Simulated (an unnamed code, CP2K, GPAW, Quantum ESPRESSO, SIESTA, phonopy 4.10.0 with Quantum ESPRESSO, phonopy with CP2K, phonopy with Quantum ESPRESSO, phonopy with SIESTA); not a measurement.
**GaN (P6_3mc): zone-centre modes from displaced atoms**

Wanted: relaxed cell and Γ modes of GaN (P6_3mc), from more than one program.

Method: DFT PBE, scalar-relativistic, plane waves, JTH PAW pseudopotentials (first level), in Quantum ESPRESSO 7.5.

The database entry behind the starting cell differs from later determinations by our own check (about 0.3 % short, ideal inner coordinate), so it need not match the best structure at ambient conditions.

### Step 1. The starting structure

Symmetry: P6_3mc, No. 186, hexagonal system. The conventional cell has a = 3.180 Å, b = 3.180 Å, c = 5.166 Å, α = 90.00°, β = 90.00°, γ = 120.00°. Nearest to Ga lie 4 N at 1.94 to 1.95 Å. Nearest to N lie 4 Ga at 1.94 to 1.95 Å. Farther neighbours and most contacts between anions are not listed.

### Step 2. A first look

A cheap run with smearing and empty bands tells whether the crystal has a gap, which sets the smearing width and the k meshes later on.

This step: DFT PBE, scalar-relativistic, plane waves, PAW; PAW set soft_1 (unnamed code).

Input file input.yaml:

```yaml
crystal:
  lattice:
    - [3.18, 0.0, 0.0]
    - [-1.59, 2.75396078, 0.0]
    - [0.0, 0.0, 5.166]
  atoms:
    - { symbol: Ga, position: [0.33333333, 0.66666667, 0.0] }
    - { symbol: Ga, position: [0.66666667, 0.33333333, 0.5] }
    - { symbol: "N", position: [0.33333333, 0.66666667, 0.375] }
    - { symbol: "N", position: [0.66666667, 0.33333333, 0.875] }
kpoints:
  mp_grid: { grid: [6, 6, 4] }
hamiltonian:
  xc: pbe
  pseudopotentials: { kind: paw, paw: { folder: soft_1 } }
scf:
  occupations: { method: gaussian, width: 0.1 }
output:
  forces: true
  stress: true
  eigenvalues: true
```

On the command line:

```console
$ dft run input.yaml --threads 4 --pin off --max-ram 9216MiB --backend cpu --events-out ev --progress --plain --runs-dir out
```

Numbers of over 12 decimals in the logs are rounded to 6 here.

Output:

```text
Engine: dft, aarch64-unknown-linux-gnu
Pseudopotentials: kind: paw
Pseudopotential: Ga, paw, valence charge 13, recommended cutoff 420 eV (normal), soft_1/Ga.paw
Pseudopotential: N, paw, valence charge 5, recommended cutoff 420 eV (normal), soft_1/N.paw
Functional definition: PBE
  parameter kappa = 0.804
  parameter beta = 0.066725
  exchange = pbe_x(kappa = kappa, mu = beta*pi^2/3)
  correlation = pbe_c(beta = beta)
Crystal: 4 atoms, lattice volume = 45.242 Å³
Basis set: ecut = 420 eV, 881 PW (Γ), exchange–correlation on 48×48×72 points (8 copies of the dense FFT grid, shifted against one another)
Bands: 22, of which v1, the nominal top of the filled ones, is band 18 counted from 1 (17 counted from 0)
Symmetry: 12 space group operations
Space group: P63mc (ITA 186), of the structure as read, at distance tolerance 3.6e-5 Å
k-points: 21 of 144 (time reversal used)
[...]
E_smearing   = -0.000000  (= −TS)
  E_closure    = -0.000000  (closes the sum)
  Σ components = -8335.801486   (vs F -8335.801486, Δ=0.00e0)
--- Forces (eV/Å), atoms counted from 1 ---
  atom   1  Ga     0.00000000     0.00000000    -0.13656131
  atom   2  Ga     0.00000000    -0.00000000    -0.13656131
  atom   3  N      0.00000000    -0.00000000     0.13656205
  atom   4  N      0.00000000     0.00000000     0.13656205
  max |Σ_I F_I| component: 1.48e-6 eV/Å
--- Stress (GPa, compression-positive) ---
        6.608006       0.000000      -0.000000
        0.000000       6.608006       0.000000
        0.000000       0.000000       8.696036
  P = ⅓ Tr σ = 7.3040 GPa (73.040 kbar)
--- Band table (eV; the first three rows and the last of 21) ---
  k-point 0: bands = [... 14 lower, 8.7803, 9.7819, 9.8421, 9.8421, 11.8076, 14.1433, 19.0988, 19.7771]
  k-point 1: bands = [... 14 lower, 8.9288, 8.9288, 9.6798, 9.6798, 12.9954, 14.2492, 18.7081, 19.4807]
  k-point 2: bands = [... 14 lower, 9.2976, 9.2976, 9.2976, 9.2976, 14.1332, 14.1332, 18.3879, 18.3879]
  k-point 20: bands = [... 14 lower, 5.6179, 5.6179, 8.3356, 8.3356, 16.3360, 16.3360, 17.1724, 17.1724]
[key lines of the parts left out:]
SCF converged after 9 iterations
Free energy (F): -8335.801486 eV
Fermi energy:    10.826650 eV
```

Wall time 0.74 s (4 threads of Arm Neoverse V2, shared host); peak memory 0.31 GiB; 2.3 s of CPU time.

Numbers from this step:

* pressure: 7.304 GPa
* gap on the k-mesh: 1.965 eV
* volume per atom: 11.31 Å³

A gap of 2.0 eV opens on this mesh, so the crystal is taken as an insulator; the start stands at 7.3 GPa.

### Step 3. Relaxing the cell, Quantum ESPRESSO PBE

A level has its own equilibrium cell, which is sought here; levels that aren't relaxed below take the first one's cell. Plane waves with JTH PAW potentials: the basis doesn't move with the atoms and converges with the cutoff.

This step: DFT PBE, scalar-relativistic, plane waves, JTH PAW pseudopotentials (Quantum ESPRESSO 7.5).

Input file relax.py:

```python
import os
import numpy as np
from ase.io import read, write
from ase.calculators.espresso import Espresso, EspressoProfile
from ase.constraints import FixSymmetry
from ase.optimize import BFGS
from ase.filters import FrechetCellFilter

def calculator(label):
    return Espresso(profile=EspressoProfile(command='mpirun -n 4 pw.x -nk 4', pseudo_dir=os.path.abspath('pseudo')), directory=label,
                    pseudopotentials={'Ga': 'Ga.upf', 'N': 'N.upf'}, kpts=(9, 9, 6),
                    input_data=dict(ecutwfc=68.0, ecutrho=340.0, occupations='smearing', smearing='gaussian', degauss=0.002, conv_thr=1e-10,
                                    mixing_beta=0.7, electron_maxstep=200, tprnfor=True, tstress=True))

atoms = read('POSCAR')
atoms.set_constraint(FixSymmetry(atoms, symprec=1e-3))
atoms.calc = calculator('relax')
opt = BFGS(FrechetCellFilter(atoms), trajectory='relax.traj')
if not opt.run(fmax=0.002, steps=80):
    raise RuntimeError('relaxation not converged')
print('cell', atoms.cell.cellpar().round(4), 'volume per atom', round(atoms.get_volume() / len(atoms), 4))
```

Input file POSCAR:

```
Ga N 
 1.0000000000000000
     3.1800000000000002    0.0000000000000000    0.0000000000000000
    -1.5900000000000001    2.7539607799999999    0.0000000000000000
     0.0000000000000000    0.0000000000000000    5.1660000000000004
 Ga  N  
   2   2
Direct
  0.3333333299999999  0.6666666699999999  0.0000000000000000
  0.6666666700000000  0.3333333300000000  0.5000000000000000
  0.3333333299999999  0.6666666699999999  0.3750000000000000
  0.6666666700000000  0.3333333300000000  0.8750000000000001
```

On the command line:

```console
$ python relax.py
```

Output:

```text
[banners, grids, parts of the stress and lines that vanish by symmetry left out]
[clock times left out]
Step          Energy          fmax
BFGS:    0    -8332.497038        0.613750
BFGS:    1    -8332.508797        0.503191
BFGS:    2    -8332.537638        0.096023
BFGS:    3    -8332.538813        0.079258
[...]
BFGS:    9    -8332.539600        0.003864
BFGS:   10    -8332.539606        0.001123
cell [  3.2181   3.2181   5.2428  90.      90.     120.    ] volume per atom 11.7557
```

Step by step:

```tsv
step	energy less that of the first step (eV)	largest force (eV/Å)	volume (Å³)
1	0.0000	0.1364	45.24
2	-0.0118	0.0799	45.49
3	-0.0406	0.0948	46.77
4	-0.0418	0.0781	46.94
5	-0.0425	0.0332	47.05
6	-0.0426	0.0066	47.05
7	-0.0426	0.0006	47.03
8	-0.0426	0.0003	47.03
9	-0.0426	0.0000	47.02
10	-0.0426	0.0002	47.02
11	-0.0426	0.0001	47.02
```

```tsv
conventional cell, symmetrised	before	after	change
a (Å)	3.180	3.218	+1.2 %
b (Å)	3.180	3.218	+1.2 %
c (Å)	5.166	5.243	+1.5 %
volume (Å³/atom)	11.31	11.76	+3.9 %
```

Final coordinates:

```xyz
4
Lattice="3.2181 0.0000 0.0000 -1.6091 2.7870 0.0000 0.0000 0.0000 5.2428" Properties=species:S:1:pos:R:3 pbc="T T T"
Ga    0.0000    1.8580   -0.0045
Ga    1.6091    0.9290    2.6169
N     0.0000    1.8580    1.9706
N     1.6091    0.9290    4.5920
```

Numbers from this step:

| Item | Value |
| --- | --- |
| volume per atom | 11.76 Å³ |

The cutoff is raised for this step, since the stress converges more slowly than the forces and a low one would shrink the cell.

### Step 4. Forces on displaced atoms, Quantum ESPRESSO PBE (own cell)

At the zone centre all cells move alike, so single atoms of the unit cell are moved, by 0.01 Å along the few directions that symmetry leaves unlike.

Input file forces.py:

```python
import os
import numpy as np
from ase.io import read, write
from ase.calculators.espresso import Espresso, EspressoProfile
from glob import glob

def calculator(label):
    return Espresso(profile=EspressoProfile(command='mpirun -n 4 pw.x -nk 4', pseudo_dir=os.path.abspath('pseudo')), directory=label,
                    pseudopotentials={'Ga': 'Ga.upf', 'N': 'N.upf'}, kpts=(9, 9, 6),
                    input_data=dict(ecutwfc=50.0, ecutrho=250.0, occupations='smearing', smearing='gaussian', degauss=0.002, conv_thr=1e-10,
                                    mixing_beta=0.7, electron_maxstep=200, tprnfor=True, tstress=False))

forces = []
for name in sorted(glob('POSCAR-*')):
    atoms = read(name, format='vasp')
    atoms.calc = calculator(name.replace('POSCAR', 'disp'))
    forces.append(atoms.get_forces())
    print(name, 'energy', round(atoms.get_potential_energy(), 6), 'eV  largest force', round(float(abs(forces[-1]).max()), 5), 'eV/A', flush=True)
np.save('forces.npy', np.array(forces))
```

Input file POSCAR:

```
Ga N 
 1.0000000000000000
     3.2181482032659745    0.0000000000000000    0.0000000000000000
    -1.6090741016329873    2.7869980971715820    0.0000000000000000
     0.0000000000000000    0.0000000000000000    5.2428246999999990
 Ga  N  
   2   2
Direct
  0.3333333333333333  0.6666666666666666 -0.0008590000000000
  0.6666666666666665  0.3333333333333333  0.4991409999999999
  0.3333333333333333  0.6666666666666666  0.3758590000000001
  0.6666666666666665  0.3333333333333333  0.8758590000000001
```

Input file displace.py:

```python
import phonopy
from phonopy.interface.calculator import read_crystal_structure, write_supercells_with_displacements

cell, info = read_crystal_structure('POSCAR', interface_mode='vasp')
ph = phonopy.Phonopy(cell, supercell_matrix=[1, 1, 1], primitive_matrix='P')
ph.generate_displacements(distance=0.01)
write_supercells_with_displacements('vasp', ph.supercell, ph.supercells_with_displacements)
ph.save('phonopy_disp.yaml')
print(len(ph.supercells_with_displacements), 'displaced supercells of', len(ph.supercell), 'atoms')
```

On the command line:

```console
$ python displace.py
$ python forces.py
```

Output:

```text
POSCAR-001 energy -8332.512496 eV  largest force 0.16106 eV/A
POSCAR-002 energy -8332.512638 eV  largest force 0.15349 eV/A
POSCAR-003 energy -8332.512609 eV  largest force 0.13588 eV/A
POSCAR-004 energy -8332.512662 eV  largest force 0.14422 eV/A
```

The largest force components lie between 0.14 and 0.16 eV/Å. The forces are taken at 50 Ry, well under the cutoff of the relaxation, so they carry a larger basis error.

### Step 5. Force constants by phonopy, Quantum ESPRESSO PBE (own cell)

Forces over shifts give the constants, symmetry fills in the rest, and the drift of the forces is removed so that the acoustic modes vanish at Γ.

Input file phonons.py:

```python
import numpy as np
import phonopy

ph = phonopy.load('phonopy_disp.yaml', produce_fc=False, is_nac=False)
f = np.load('forces.npy')
ph.forces = f - f.mean(axis=1, keepdims=True)
ph.produce_force_constants()
ph.symmetrize_force_constants()
ph.run_qpoints([[0, 0, 0]])
print('THz', np.round(ph.qpoints.frequencies[0], 3))
ph.set_irreps([0, 0, 0], degeneracy_tolerance=0.05)
ph.show_irreps()
```

On the command line:

```console
$ python phonons.py
```

Output:

```text
THz [-0.    -0.     0.     4.042  4.042  9.56  14.984 15.67  15.67  15.908
 15.908 19.663]

-------------------------------
  Irreducible representations
-------------------------------
q-point: [0. 0. 0.]
Point group: 6mm
Point group at q-point: 6mm

Original rotation matrices:

     1         2         3         4         5         6
 --------  --------  --------  --------  --------  --------
  1  0  0   1 -1  0   0 -1  0  -1  0  0  -1  1  0   0  1  0
  0  1  0   1  0  0   1 -1  0   0 -1  0  -1  0  0  -1  1  0
  0  0  1   0  0  1   0  0  1   0  0  1   0  0  1   0  0  1

     7         8         9        10        11        12
 --------  --------  --------  --------  --------  --------
  0  1  0   1  0  0   1 -1  0   0 -1  0  -1  0  0  -1  1  0
  1  0  0   1 -1  0   0 -1  0  -1  0  0  -1  1  0   0  1  0
  0  0  1   0  0  1   0  0  1   0  0  1   0  0  1   0  0  1

Transformation matrix:

 1.000 -0.000  0.000
 0.000  1.000  0.000
 0.000  0.000  1.000

Rotation matrices after transformation matrix:

     E        C6        C3        C2        C3        C6
 --------  --------  --------  --------  --------  --------
  1  0  0   1 -1  0   0 -1  0  -1  0  0  -1  1  0   0  1  0
  0  1  0   1  0  0   1 -1  0   0 -1  0  -1  0  0  -1  1  0
  0  0  1   0  0  1   0  0  1   0  0  1   0  0  1   0  0  1

    sgd       sgv       sgd       sgv       sgd       sgv
 --------  --------  --------  --------  --------  --------
  0  1  0   1  0  0   1 -1  0   0 -1  0  -1  0  0  -1  1  0
  1  0  0   1 -1  0   0 -1  0  -1  0  0  -1  1  0   0  1  0
  0  0  1   0  0  1   0  0  1   0  0  1   0  0  1   0  0  1

Character table:

  1 (  -0.000): Not found. Try adjusting tolerance value in IRREPS.
    ( 3,   0.0) ( 2,   0.0) ( 0,   0.0) ( 1, 180.0) ( 0,   0.0) ( 2,   0.0)
    ( 1,   0.0) ( 1,   0.0) ( 1,   0.0) ( 1,   0.0) ( 1,   0.0) ( 1,   0.0)

  4 (   4.042): E2
    ( 2,   0.0) ( 1, 180.0) ( 1, 180.0) ( 2,   0.0) ( 1, 180.0) ( 1, 180.0)
    ( 0,   0.0) ( 0,   0.0) ( 0,   0.0) ( 0,   0.0) ( 0,   0.0) ( 0,   0.0)

  6 (   9.560): B1
    ( 1,   0.0) ( 1, 180.0) ( 1,   0.0) ( 1, 180.0) ( 1,   0.0) ( 1, 180.0)
    ( 1, 180.0) ( 1,   0.0) ( 1, 180.0) ( 1,   0.0) ( 1, 180.0) ( 1,   0.0)

  7 (  14.984): A1
    ( 1,   0.0) ( 1,   0.0) ( 1,   0.0) ( 1,   0.0) ( 1,   0.0) ( 1,   0.0)
    ( 1,   0.0) ( 1,   0.0) ( 1,   0.0) ( 1,   0.0) ( 1,   0.0) ( 1,   0.0)

  8 (  15.670): E1
    ( 2,   0.0) ( 1,   0.0) ( 1, 180.0) ( 2, 180.0) ( 1, 180.0) ( 1,   0.0)
    ( 0,   0.0) ( 0,   0.0) ( 0,   0.0) ( 0,   0.0) ( 0,   0.0) ( 0,   0.0)

 10 (  15.908): E2
    ( 2,   0.0) ( 1, 180.0) ( 1, 180.0) ( 2,   0.0) ( 1, 180.0) ( 1, 180.0)
    ( 0,   0.0) ( 0,   0.0) ( 0,   0.0) ( 0,   0.0) ( 0,   0.0) ( 0,   0.0)

 12 (  19.663): B1
    ( 1,   0.0) ( 1, 180.0) ( 1,   0.0) ( 1, 180.0) ( 1,   0.0) ( 1, 180.0)
    ( 1, 180.0) ( 1,   0.0) ( 1, 180.0) ( 1,   0.0) ( 1, 180.0) ( 1,   0.0)
```

Worked out from the results:

```yaml
highest_optical_zone_centre_mode_no_lo_to_term: 655.9 cm⁻¹
lowest_optical_zone_centre_mode: 134.8 cm⁻¹
```

No LO-TO term; unit eigenvectors of the mass-weighted matrix. The modes at Γ (shares of kinetic energy by element, %):

```tsv
mode	frequency (cm⁻¹)	Ga %	N %
1	0.0	83	17
2	0.0	83	17
3	0.0	83	17
4	134.8	89	11
5	134.8	89	11
6	318.9	100	0
7	499.8	17	83
8	522.7	17	83
9	522.7	17	83
10	530.6	11	89
11	530.6	11	89
12	655.9	0	100
```

Displacements in mode 4 (134.8 cm⁻¹), the largest set to 1:
```
Ga1 -0.20 -1.00  0.00
Ga2  0.20  1.00  0.00
N3   0.16  0.80  0.00
N4  -0.16 -0.80  0.00
```

Displacements in mode 8 (522.7 cm⁻¹), the largest set to 1:
```
Ga1 -0.01 -0.20  0.00
Ga2 -0.01 -0.20  0.00
N3   0.07  1.00  0.00
N4   0.07  1.00  0.00
```

The lowest optical mode at Γ lies at 135 cm⁻¹.

### Step 6. Relaxing the atoms, GPAW PBE dzp

The cell is kept, and the atoms are brought to rest at this level, so that the force constants belong to its own geometry. Atomic orbitals (dzp) on a grid make a smaller and less complete basis than plane waves.

This step: DFT PBE, scalar-relativistic, numerical atomic orbitals (dzp), GPAW PAW setups (GPAW 26.7.0).

Input file relax.py:

```python
import os
import numpy as np
from ase.io import read, write
from gpaw import GPAW, FermiDirac
from ase.constraints import FixSymmetry
from ase.optimize import BFGS

def calculator(label):
    return GPAW(mode='lcao', basis='dzp', h=0.14, xc='PBE', kpts={'size': (9, 9, 4), 'gamma': True},
                occupations=FermiDirac(0.01), convergence={'density': 1e-7}, maxiter=200, txt=label + '.txt')

atoms = read('POSCAR')
atoms.set_constraint(FixSymmetry(atoms, symprec=1e-3))
atoms.calc = calculator('relax')
opt = BFGS(atoms, trajectory='relax.traj')
if not opt.run(fmax=0.002, steps=80):
    raise RuntimeError('relaxation not converged')
print('cell', atoms.cell.cellpar().round(4), 'volume per atom', round(atoms.get_volume() / len(atoms), 4))
```

POSCAR is that of step 4.

On the command line:

```console
$ mpirun -n 4 gpaw python relax.py
```

Output:

```text
[clock times left out]
Step          Energy          fmax
BFGS:    0      -23.119280        0.034835
```

The run was cut off at its time limit.

The time allotted to this level ran out, so this level gives no phonons.

### Step 7. Relaxing the atoms, CP2K PBE DZVP-MOLOPT-SR-GTH

The cell is kept, and the atoms are brought to rest at this level, so that the force constants belong to its own geometry. Gaussian orbitals (DZVP-MOLOPT-SR-GTH) carry the states and a plane-wave grid the density; both limit the forces.

This step: DFT PBE, Gaussian and plane waves, DZVP-MOLOPT-SR-GTH basis, GTH pseudopotentials (CP2K 2026.2).

Input file relax.py:

```python
import os
import numpy as np
from ase.io import read, write
from ase.units import Rydberg
from ase.calculators.cp2k import CP2K
from ase.constraints import FixSymmetry
from ase.optimize import BFGS

INP = '''&FORCE_EVAL
 &DFT
  &XC
   &XC_FUNCTIONAL PBE
   &END
  &END
  &MGRID
   REL_CUTOFF 60
  &END
  &QS
   EPS_DEFAULT 1E-12
  &END
  &KPOINTS
   SCHEME MONKHORST-PACK 9 9 4
   GAMMA_CENTERED T
  &END
  &SCF
   EPS_SCF 2E-8
   SCF_GUESS ATOMIC
   ADDED_MOS 8
   &DIAGONALIZATION
   &END
   &MIXING
    METHOD BROYDEN_MIXING
    ALPHA 0.2
    NBUFFER 10
   &END
   &SMEAR
    METHOD FERMI_DIRAC
    ELECTRONIC_TEMPERATURE 300
   &END
  &END
 &END
&END'''

def calculator(label):
    return CP2K(command='mpirun -n 4 cp2k.psmp -s', label=label, xc=None, basis_set='DZVP-MOLOPT-SR-GTH', basis_set_file='BASIS_MOLOPT',
                potential_file='GTH_POTENTIALS', pseudo_potential='GTH-PBE', cutoff=1200 * Rydberg, max_scf=200,
                stress_tensor=False, print_level='MEDIUM', inp=INP)

atoms = read('POSCAR')
atoms.set_constraint(FixSymmetry(atoms, symprec=1e-3))
atoms.calc = calculator('relax')
opt = BFGS(atoms, trajectory='relax.traj')
if not opt.run(fmax=0.002, steps=80):
    raise RuntimeError('relaxation not converged')
print('cell', atoms.cell.cellpar().round(4), 'volume per atom', round(atoms.get_volume() / len(atoms), 4))
```

POSCAR is that of step 6.

On the command line:

```console
$ python relax.py
```

Output:

```text
[clock times left out]
Step          Energy          fmax
BFGS:    0    -4602.574033        0.007812
BFGS:    1    -4602.574035        0.005756
BFGS:    2    -4602.574037        0.001723
cell [  3.2181   3.2181   5.2428  90.      90.     120.    ] volume per atom 11.7557
```

No atom moved by 0.005 Å in the relaxation.

The free energy falls by 0.0 meV an atom, and the optimiser's largest gradient ends at 0.002 eV/Å.

### Step 8. Forces on displaced atoms, CP2K PBE DZVP-MOLOPT-SR-GTH

Input file forces.py:

```python
import os
import numpy as np
from ase.io import read, write
from ase.units import Rydberg
from ase.calculators.cp2k import CP2K
from glob import glob

INP = '''&FORCE_EVAL
 &DFT
  &XC
   &XC_FUNCTIONAL PBE
   &END
  &END
  &MGRID
   REL_CUTOFF 60
  &END
  &QS
   EPS_DEFAULT 1E-12
  &END
  &KPOINTS
   SCHEME MONKHORST-PACK 9 9 4
   GAMMA_CENTERED T
  &END
  &SCF
   EPS_SCF 2E-8
   SCF_GUESS ATOMIC
   ADDED_MOS 8
   &DIAGONALIZATION
   &END
   &MIXING
    METHOD BROYDEN_MIXING
    ALPHA 0.2
    NBUFFER 10
   &END
   &SMEAR
    METHOD FERMI_DIRAC
    ELECTRONIC_TEMPERATURE 300
   &END
  &END
 &END
&END'''

def calculator(label):
    return CP2K(command='mpirun -n 4 cp2k.psmp -s', label=label, xc=None, basis_set='DZVP-MOLOPT-SR-GTH', basis_set_file='BASIS_MOLOPT',
                potential_file='GTH_POTENTIALS', pseudo_potential='GTH-PBE', cutoff=1200 * Rydberg, max_scf=200,
                stress_tensor=False, print_level='MEDIUM', inp=INP)

forces = []
for name in sorted(glob('POSCAR-*')):
    atoms = read(name, format='vasp')
    atoms.calc = calculator(name.replace('POSCAR', 'disp'))
    forces.append(atoms.get_forces())
    print(name, 'energy', round(atoms.get_potential_energy(), 6), 'eV  largest force', round(float(abs(forces[-1]).max()), 5), 'eV/A', flush=True)
    atoms.calc.close()
np.save('forces.npy', np.array(forces))
```

Input file POSCAR:

```
Ga N 
 1.0000000000000000
     3.2181482032659745    0.0000000000000000    0.0000000000000000
    -1.6090741016329873    2.7869980971715820    0.0000000000000000
     0.0000000000000000    0.0000000000000000    5.2428246999999990
 Ga  N  
   2   2
Direct
  0.3333333333333333  0.6666666666666666 -0.0008194000000000
  0.6666666666666665  0.3333333333333333  0.4991806000000000
  0.3333333333333333  0.6666666666666666  0.3757853000000000
  0.6666666666666665  0.3333333333333333  0.8757853000000000
```

displace.py is that of step 4.

On the command line:

```console
$ python displace.py
$ python forces.py
```

Output:

```text
POSCAR-001 energy -4602.57317 eV  largest force 0.16356 eV/A
POSCAR-002 energy -4602.573198 eV  largest force 0.15866 eV/A
POSCAR-003 energy -4602.573232 eV  largest force 0.14487 eV/A
POSCAR-004 energy -4602.573238 eV  largest force 0.1477 eV/A
```

Numbers from this step:

```
net force left over, by displaced cell : 0.00151, 0.00696, 0.00572, 0.00414 eV/Å
```

The largest force components lie between 0.14 and 0.16 eV/Å.

(Continued in part 2 of 3.)

[Host names and launcher messages were left out of these logs when they were recorded.]

[Logs are printed without paths, hosts, clocks, repeated set-up lines and the standing remarks that a program may print on its own settings, such as how far it seeks lower states.]

[Hosts, paths, dates, database ids (printed as entryN), source tags and the programs' standing remarks are cut or masked in the printed files.]
